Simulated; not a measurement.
# Al2O3 (R-3c): Li_i (void), q = 0, part 2 of 2

How does the lattice of Al2O3 (R-3c) respond to Li_i (void) at charge 0, and which states lie at the filling edge? The model is a cell of 80 host atoms with 1 Li put in.

Plane-wave PAW DFT, PBEsol; relaxation and single points of a defect supercell.

So far: Set-up; Relaxation, PBEsol.

### 3. Single point on the relaxed structure

Level of this step: plane-wave PAW DFT, PBEsol; single point of a neutral defect supercell on the structure relaxed with PBEsol; PAW set soft_1.

The relaxed structure is kept and the sampling changed to a 2×2×2 shifted mesh. This run also reports how far each state near the gap is spread, and the spin density at the nuclei.

The sampling is now a 2×2×2 shifted mesh.

Input file q0_M1.point/input.yaml:

```yaml
crystal:
  checkpoint: "../q0_M1.relax.run"
  host: checkpoint
basis:
  ecutwfc: 420
  xc_grid: 2
hamiltonian:
  xc: pbesol
  pseudopotentials: { kind: paw, paw: { folder: soft_1 }, xc_functional: pbe }
kpoints:
  mp_grid: { grid: [2, 2, 2], shift: [0.5, 0.5, 0.5] }
magnetization:
  spin_polarized: true
  initial_magnetization: 1
  spin_locking: { lock_magnetization: hard }
scf:
  occupations: { method: fermi_dirac, width: 0.01 }
  max_iter: 80
output:
  forces: true
  eigenvalues: true
  charged_corrections:
    epsilon: [3.29, 3.29, 3.26]
    static_epsilon: [9.66, 9.66, 11.75]
    defect_position: [0.494839, 0.495925, 0.009237]
  eigenstates: { localisation: true }
  populations: true
  efg: {}
  band_densities: [{ bands: [v1, v1] }, { bands: [c1, c1] }]
  write_density: true
  write_potential: true
  volumetric_format: npy
checkpoint:
  read: "../q0_M1.relax.run"
  write: "../q0_M1.point.run"
  compress: false
  write_wavefunctions: false
  write_every: 100000
```

On the command line:

```
dft run input.yaml --threads 4 --pin off --max-ram 7536MiB --backend cpu --events-out ev --progress --plain --runs-dir out
```

Numbers of over 12 decimals in the logs are rounded to 6 here.

The log of the run:

```text
[...]
Warning: the atoms were moved onto the symmetric positions of the space group found under crystal.symmetry.tolerance 1.0e-5 (fractional; [...]
Warning: checkpoint.read: the run can stay near the saved state's solution: 61 site(s) moved relative to the saved geometry (max |Δs| = 5.017e-6 fractional); [...]
crystal.checkpoint: the structure is that of <dir>, a `relax` run, at its step 6: its result, under pbesol at a charge of 0 e; 81 atoms read, 0 with a starting moment; crystal.structure_sha256 for this input is
[...]
Crystal: 81 atoms, lattice volume = 684.717 Å³
Basis set: ecut = 420 eV, 13355 PW (Γ), exchange–correlation on 144×144×144 points (8 copies of the dense FFT grid, shifted against one another)
Bands: 275, of which v1, the nominal top of the filled ones, is band 194 counted from 1 (193 counted from 0)
Symmetry: 6 space group operations
[...]
k-points: 2 of 8
[...]
Starting moments: Σ|m| = 1 μB on 81 of 81 sites; this step starts from the density that it was given
[...]
iter 1 solved again at ethr=4.05e-8 eV; its pass at ethr=3.10e-3 eV (dr2=1.57e-4 eV) is discarded
SCF iter   1: F=—  HF=-44030.242153 eV  |F-HF|=—  |Δ(HF+E_count)|=         —  Δρ=2.46e-4 (↑2.08e-4 ↓2.46e-4)  dr2=3.48e-4  dr2_m=2.27e-4  M=1.000 μB ∫|m|=1.009 μB  β_m=0.30  ethr=4.05e-8  ⟨swp⟩=9.0  Hψ=10121  notcnv=0  defer=24
eigensolver tolerance schedule calibrated: the retry pair's looser diagonalisation under-reported the residual by θ = 0.55 (0.11/decade); [...]
[...]
SCF iter   2: F=—  HF=-44030.242218 eV  |F-HF|=—  |Δ(HF+E_count)|=   6.52e-5  Δρ=1.65e-4 (↑1.58e-4 ↓1.65e-4)  dr2=1.12e-4  dr2_m=1.31e-4  M=1.000 μB ∫|m|=1.009 μB  β_m=0.58  ethr=4.05e-8  ⟨swp⟩=2.2  Hψ=1837  notcnv=0  defer=17
[...]
SCF iter   7: F=-44030.242680 eV  HF=-44030.242680 eV  |F-HF|=1.02e-10  |Δ(HF+E_count)|=   1.27e-9  Δρ=1.10e-7 (↑1.02e-7 ↓1.10e-7)  dr2=1.71e-10  dr2_m=1.69e-11  M=1.000 μB ∫|m|=1.009 μB  ethr=1.00e-12  ⟨swp⟩=6.2  Hψ=4254  notcnv=0
SCF 1 converged in 7 iterations: F = -44030.242680 eV  dr2 = 1.71e-10
[...]
SCF converged after 7 iterations
Stability checked in part: among states of this total moment the steps that led to this state did not find it unstable. No probe was made; neither looks for a lower state of another moment (fixed_total_moment; see scf.lower_state_search)
Magnetization: 1.0000 μB (194.0000 up, 193.0000 down)
Absolute magnetization: 1.0088 μB (∫|ρ↑−ρ↓|, with the PAW one-centre terms)
[...]
Per-site moments (μB) at R_I (Å): [(0.004175, 0.760859), (0.00369497, 0.764708), (0.00367031, 0.764185), [... 78 left out ...]
Free energy (F): -44030.242680 eV
[...]
Internal energy: -44030.242680 eV  (E = F + TS)
E sigma→0 (E₀):  -44030.242680 eV
Fermi energy:    14.352935 (↑ 15.024184, ↓ 10.733605) eV
[...]
--- Forces (eV/Å), atoms counted from 1 ---
  atom   1  Al    -0.00043878     0.00289921     0.00771907
  atom   2  Al     0.00069577    -0.00054422    -0.00666778
  [... 7 atoms left out ...]
  atom  10  O     -0.00885810     0.00864065     0.00003106
  [... 1 atom left out ...]
  atom  12  Al     0.00000000    -0.00000000    -0.00424284
  [... 15 atoms left out ...]
  atom  28  O      0.00305397     0.01199166    -0.00003106
  [... 7 atoms left out ...]
  atom  36  O      0.01191207     0.00335102     0.00003106
  [... 10 atoms left out ...]
  atom  47  O     -0.01191207    -0.00335102    -0.00003106
  [... 11 atoms left out ...]
  atom  59  O     -0.00305397    -0.01199166     0.00003106
  [... 3 atoms left out ...]
  atom  63  Al    -0.00000000     0.00000000     0.00424284
  [... 11 atoms left out ...]
  atom  75  O      0.00885810    -0.00864065    -0.00003106
  [... 5 atoms left out ...]
  atom  81  Li     0.00000000     0.00000000    -0.00000000
  max |Σ_I F_I| component: 2.08e-17 eV/Å
--- PAW observables at the nuclei: V_zz in 10²¹ V/m², potentials from the cell's mean, atoms counted from 1 ---
  atom   1  Al V_zz =    +0.787828   η = 0.4705   by run symmetry: allowed
            electrostatic potential = -1231.557404 V   contact ρ = 10082.230810 e/Å³   contact ρ_s (e/Å³): all electrons +0.513942, valence +0.525592
  [... 16 lines on atoms farther from the defect left out ...]
  atom  10  O  V_zz =    -3.493168   η = 0.7688   by run symmetry: allowed
[...]
atom  12  Al V_zz =    -0.255441   η = 0.0000   by run symmetry: allowed
[...]
atom  28  O  V_zz =    -3.493168   η = 0.7688   by run symmetry: allowed
[...]
atom  36  O  V_zz =    -3.493168   η = 0.7688   by run symmetry: allowed
[...]
atom  47  O  V_zz =    -3.493168   η = 0.7688   by run symmetry: allowed
[...]
atom  59  O  V_zz =    -3.493168   η = 0.7688   by run symmetry: allowed
[...]
atom  63  Al V_zz =    -0.255441   η = 0.0000   by run symmetry: allowed
[...]
atom  75  O  V_zz =    -3.493168   η = 0.7688   by run symmetry: allowed
[...]
atom  81  Li V_zz =    +0.406109   η = 0.0000   by run symmetry: allowed
[...]
--- Band table (eV) ---
[...]
[... further k-points left out ...]
--- Löwdin populations: 81 sites ---
  site symbol       q [e]    m [muB]
     0     Al      1.7711     0.0178
     1     Al      1.7555     0.0164
  [... 7 atoms left out ...]
     9      O      6.7966     0.0091
  [... 1 atom left out ...]
    11     Al      1.8465     0.0138
  [... 15 atoms left out ...]
    27      O      6.7966     0.0091
  [... 7 atoms left out ...]
    35      O      6.7966     0.0091
  [... 10 atoms left out ...]
    46      O      6.7966     0.0091
  [... 11 atoms left out ...]
    58      O      6.7966     0.0091
  [... 3 atoms left out ...]
    62     Al      1.8465     0.0138
  [... 11 atoms left out ...]
    74      O      6.7966     0.0091
  [... 5 atoms left out ...]
    80     Li      2.1189     0.0155
  spilling = 0.007947 (of n_electrons = 387.000000)
--- Band densities, each state counted as filled ---
  window                                       electrons  max residual (eV)  cut levels
  bands: [v1, v1]                    1.000000 + 1.000000             1.4e-4           0
  bands: [c1, c1]                    1.000000 + 1.000000             1.1e-4           0
```

It took 73 s on 4 threads of Arm Neoverse V1, shared host; peak memory 3.6 GiB.

In the SCF lines HF is the Harris–Foulkes energy and dr2 the Hartree energy of the density residual, in eV; the loop may stop once dr2 is under the threshold and the program's other checks hold. Hψ counts applications of the Hamiltonian.

Under PBEsol at a 2×2×2 shifted mesh the largest force component on this structure is 0.02 eV/Å.

From eigenstates.tsv, first k-point; energies on the run's zero. The participation number counts the atoms that a state is spread over, of 81; bands count from 0.

| spin | band | energy (eV) | occupation | participation | largest share on | share |
| --- | --- | --- | --- | --- | --- | --- |
| down | 187 | 7.321 | 1.00 | 38.5 | O37 | 0.06 |
| down | 188 | 7.322 | 1.00 | 40.0 | O15 | 0.04 |
| down | 189 | 7.358 | 1.00 | 43.9 | O30 | 0.05 |
| down | 190 | 7.358 | 1.00 | 43.9 | O38 | 0.05 |
| down | 191 | 7.532 | 1.00 | 50.7 | O30 | 0.03 |
| down | 192 | 7.532 | 1.00 | 50.7 | O29 | 0.03 |
| down | 193 | 13.928 | 0.00 | 80.1 | O6 | 0.01 |
| down | 194 | 15.378 | 0.00 | 79.7 | O15 | 0.02 |
| down | 195 | 16.261 | 0.00 | 54.1 | Li81 | 0.04 |
| down | 196 | 16.495 | 0.00 | 60.8 | Al4 | 0.02 |
| down | 197 | 16.638 | 0.00 | 67.0 | Al24 | 0.03 |
| up | 188 | 7.307 | 1.00 | 40.0 | O15 | 0.04 |
| up | 189 | 7.344 | 1.00 | 43.7 | O7 | 0.05 |
| up | 190 | 7.344 | 1.00 | 43.7 | O38 | 0.05 |
| up | 191 | 7.518 | 1.00 | 50.7 | O7 | 0.03 |
| up | 192 | 7.518 | 1.00 | 50.7 | O5 | 0.03 |
| up | 193 | 13.881 | 1.00 | 80.1 | O6 | 0.01 |
| up | 194 | 15.332 | 0.00 | 79.7 | O15 | 0.02 |
| up | 195 | 16.216 | 0.00 | 54.4 | Li81 | 0.04 |
| up | 196 | 16.452 | 0.00 | 60.9 | Al4 | 0.02 |
| up | 197 | 16.594 | 0.00 | 67.1 | O28 | 0.03 |
| up | 198 | 16.594 | 0.00 | 67.1 | Al31 | 0.03 |

Valence electrons by atom (Löwdin), nearest atoms first, with the excess over far atoms of the same element, which can also hold differences between inequivalent host sites (the log counts sites from 0):

| atom | distance from the centre (Å) | electrons | excess |
| --- | --- | --- | --- |
| Li81 | 0.08 | 2.119 | - |
| O47 | 1.89 | 6.797 | 0.020 |
| O10 | 1.89 | 6.797 | 0.020 |
| O28 | 1.94 | 6.797 | 0.020 |
| O59 | 1.95 | 6.797 | 0.020 |
| O75 | 1.99 | 6.797 | 0.020 |
| O36 | 2.00 | 6.797 | 0.020 |
| Al63 | 2.15 | 1.846 | 0.091 |

The atoms' spheres hold 0.46 of the 1 μB, none over 0.01 μB.

Isotropic hyperfine couplings from the contact spin densities (Fermi contact term with core polarisation, no dipolar part), the largest:

| atom | isotope | distance from the centre (Å) | contact spin density (e/Å³) | A (MHz) |
| --- | --- | --- | --- | --- |
| Al11 | 27Al | 4.70 | 0.537 | 92.7 |
| Al64 | 27Al | 4.69 | 0.537 | 92.7 |
| Al1 | 27Al | 2.71 | 0.514 | 88.8 |
| Al24 | 27Al | 2.74 | 0.514 | 88.8 |
| Al31 | 27Al | 2.82 | 0.514 | 88.8 |
| Al44 | 27Al | 2.75 | 0.514 | 88.8 |
| Al51 | 27Al | 2.83 | 0.514 | 88.8 |
| Al74 | 27Al | 2.86 | 0.514 | 88.8 |
| Al14 | 27Al | 5.44 | 0.495 | 85.5 |
| Al61 | 27Al | 5.48 | 0.495 | 85.5 |

Spin density in the ac plane at fractional y = 0.496, through the centre, with atoms of O and Li within 0.45 Å of it.

Ten even steps from '0' (0.00 × 1e-2 e/Å³) to '9' (1.30 × 1e-2 e/Å³), each cell a mean:
```
11100000111110000000000111111
11000351011111000000330011111
11000288101111000000385001001
00000025200111000000034100100
00001000000111000011000000110
00000000000001110000111000000
01100000011000011100000111000
00110011000000001110021001000
00010038500000000110069400100
11111005730001111111028710011
12211100110011111111100200011
22111000000011111110000000112
21100000111111111000000111122
11100242011111111000330011112
11100288201111100000375001101
00010025300111000000024100100
00011100000111100001000000110
00000111000001110000000000000
01100000111000011100000010000
00110011001000001100021000000
00010039500000001110069400000
11111005830000001111028820011
11111100110000001111100210011
11110010000000000000110000011
```
Columns run along a (10.3 Å), rows up along c (10.3 Å). Atoms in or near the plane, at fractional coordinates: O at (0.28, 0.12), O at (0.28, 0.62), O at (0.22, 0.37), O at (0.22, 0.88), O at (0.78, 0.12), O at (0.78, 0.63), O at (0.72, 0.38), O at (0.72, 0.88), Li at (0.50, 0.00).

Valence density in the ac plane at fractional y = 0.496, through the centre, with atoms of O and Li within 0.45 Å of it. It is the smooth field of the valence electrons, not physical close to the nuclei.

Values in e/Å³, 13 rows by 16 columns, each cell a mean:
```
0.1 0.1 1.0 1.9 0.6 0.2 0.2 0.5 2.3 0.3 1.0 2.1 0.7 0.2 0.2 0.1
0.2 0.1 0.6 4.2 3.1 0.5 0.2 0.3 0.3 0.1 0.6 3.6 2.9 0.5 0.2 0.3
0.3 0.2 0.1 0.5 1.0 0.4 0.2 0.3 0.3 0.2 0.1 0.4 0.8 0.4 0.2 0.3
0.3 0.2 0.3 0.6 0.4 0.2 0.2 0.3 0.3 0.2 0.3 0.6 0.4 0.1 0.2 0.3
0.4 0.2 0.4 2.4 4.2 0.8 0.1 0.3 0.4 0.2 0.4 2.4 4.4 0.9 0.1 0.3
0.1 0.2 0.2 0.7 3.1 1.8 0.2 0.1 0.1 0.2 0.2 0.6 2.8 1.8 0.2 0.1
0.0 0.1 0.5 0.5 0.3 0.4 0.2 0.1 0.0 0.1 0.5 0.6 0.3 0.4 0.2 0.1
0.1 0.1 0.9 3.9 2.0 0.3 0.1 0.2 0.1 0.1 0.8 3.9 2.2 0.3 0.1 0.2
0.3 0.1 0.2 1.7 2.7 0.6 0.2 0.3 0.3 0.1 0.2 1.5 2.6 0.7 0.2 0.3
0.3 0.2 0.1 0.2 0.3 0.2 0.2 0.3 0.3 0.2 0.2 0.3 0.3 0.2 0.2 0.2
0.4 0.2 0.3 1.2 1.4 0.3 0.1 0.4 0.4 0.2 0.3 1.5 1.8 0.3 0.1 0.3
0.3 0.2 0.2 1.5 5.1 2.0 0.2 0.2 0.3 0.3 0.2 1.4 5.3 2.2 0.2 0.1
0.1 0.2 0.3 0.3 0.9 1.2 0.3 2.5 2.8 0.2 0.3 0.3 0.8 1.0 0.3 0.1
```
Columns run along a (10.3 Å), rows up along c (10.3 Å). Atoms in or near the plane, at fractional coordinates: O at (0.28, 0.12), O at (0.28, 0.62), O at (0.22, 0.37), O at (0.22, 0.88), O at (0.78, 0.12), O at (0.78, 0.63), O at (0.72, 0.38), O at (0.72, 0.88), Li at (0.50, 0.00).

Electrostatic potential energy in the ac plane at fractional y = 0.496, through the centre, with atoms of O and Li within 0.45 Å of it. With pseudopotentials it is smooth inside the atoms' cores, unlike the true potential.

Values in eV, 13 rows by 16 columns, each cell a mean:
```
 13  13   3  -9   4  -2   0   0 -12   2   2 -10   3  -4  -3   6
  9  13   7 -21 -19  -2  -6  -1   9  10   7 -19 -18   1  -5  -4
  8  12  12   7   1   9   4   3   9  12  12   8   4  10   7   3
  7   9  11   7   8  11  12   9   7   8  11   7   8  11  12  10
  0  -5   2 -14 -20   6  13  11   0  -5   2 -13 -22   4  13  11
  8  -3  -5   2 -16  -6  13  13   8  -3  -5   2 -14  -6  13  13
 13  10   5   6   7   1   4  11  13  11   5   5   7   1   4  11
 11  13   5 -23  -8  -3  -5   0  11  13   6 -23 -10  -3  -4   0
  7  12  12  -4 -16   5  -1  -3   7  12  12  -2 -15   5  -1  -3
  9  11  12  10   9  11  11   8   8  10  12  10   9  11  11   9
  2   1   8  -1  -2  10  12  10   4  -1   6  -4  -6  10  13  10
  3  -5  -4  -5 -27  -8   9   7   5  -4  -5  -5 -26  -9  13  12
 12   4  -1   5   1  -1   7 -15 -13   4   2   5   3   0  10  13
```
Columns run along a (10.3 Å; values clipped at the 3rd and 97th percentile), rows up along c (10.3 Å). Atoms in or near the plane, at fractional coordinates: O at (0.28, 0.12), O at (0.28, 0.62), O at (0.22, 0.37), O at (0.22, 0.88), O at (0.78, 0.12), O at (0.78, 0.63), O at (0.72, 0.38), O at (0.72, 0.88), Li at (0.50, 0.00).

From the caveats of place-levels on the PBEsol run of this state at a 2×2×2 shifted mesh, each cut to its opening words:

- charge 0 (1 μB): a band-filling correction moves a carrier to the host's band edge, which changes its energy by -0.721 eV
- charge 0 (1 μB): its displacements don't fall off away from the defect: farther atoms stand 0.018 Å off the host's places
- charge 0 (1 μB): its moments are held at its close (magnetization.spin_locking), by a field of 0.425 eV a Bohr magneton, and its energy and levels are of the state that this [...]

### 4. Outcome

```yaml
charge: 0
total_moment: 1.00 μB, locked in the input
energy_gained_in_the_first_finished_relaxation_of_this_state_as_set_up: 3.69 eV, from the start as set up
largest_displacement_from_the_places_given_at_the_start: 0.23 Å
neighbours_of_li81: O 1.94, O 1.94, O 1.94, O 1.94, O 1.94, O 1.94 Å
states_at_the_filling_edge: highest filled above lowest empty
```

At charge 0 the cell relaxes by 3.69 eV from its start (a figure that depends in part on that start) in its first finished relaxation; after the last one (PBEsol) atoms stand up to 0.23 Å from the places given at the start. place-levels (PBEsol) holds charge 0 at 1 μB, and puts (+1/0) at 6.06 eV (with band filling) above the valence top, with a gap of 6.04 eV. The energy fell by 3.691 eV from the randomly displaced start; against the sites as typed, Al12 ends farthest off, by 0.23 Å, once the mean shift is taken out. Under PBEsol at a 2×2×2 shifted mesh, the highest filled level lies above the lowest empty one, over k-points or spin channels, under a smearing of 0.01 eV. Under PBEsol at a 2×2×2 shifted mesh, the place-levels run that reads this state adds a band-filling term of -0.72 eV, which it does where it finds carriers beyond a band edge of the host. Under PBEsol the spin or a carrier reads as spread out; as far as it is, those hyperfine couplings shrink as the cell grows and aren't those of a centre alone. Limits: PBEsol makes the gap too small and tends to spread out bound carriers.

[Logs are printed without paths, hosts, clocks, repeated set-up lines and the standing remarks that a program may print on its own settings, such as how far it seeks lower states.]

[Hosts, paths, dates, database ids (printed as entryN), source tags and the programs' standing remarks are cut or masked in the printed files.]

[A defect's name tells the site on which it was built; relaxed atoms can leave that site.]

[For some hosts the program warned that the k-mesh of the response run may be too coarse for force constants and the static dielectric constant; such warnings are not shown here.]
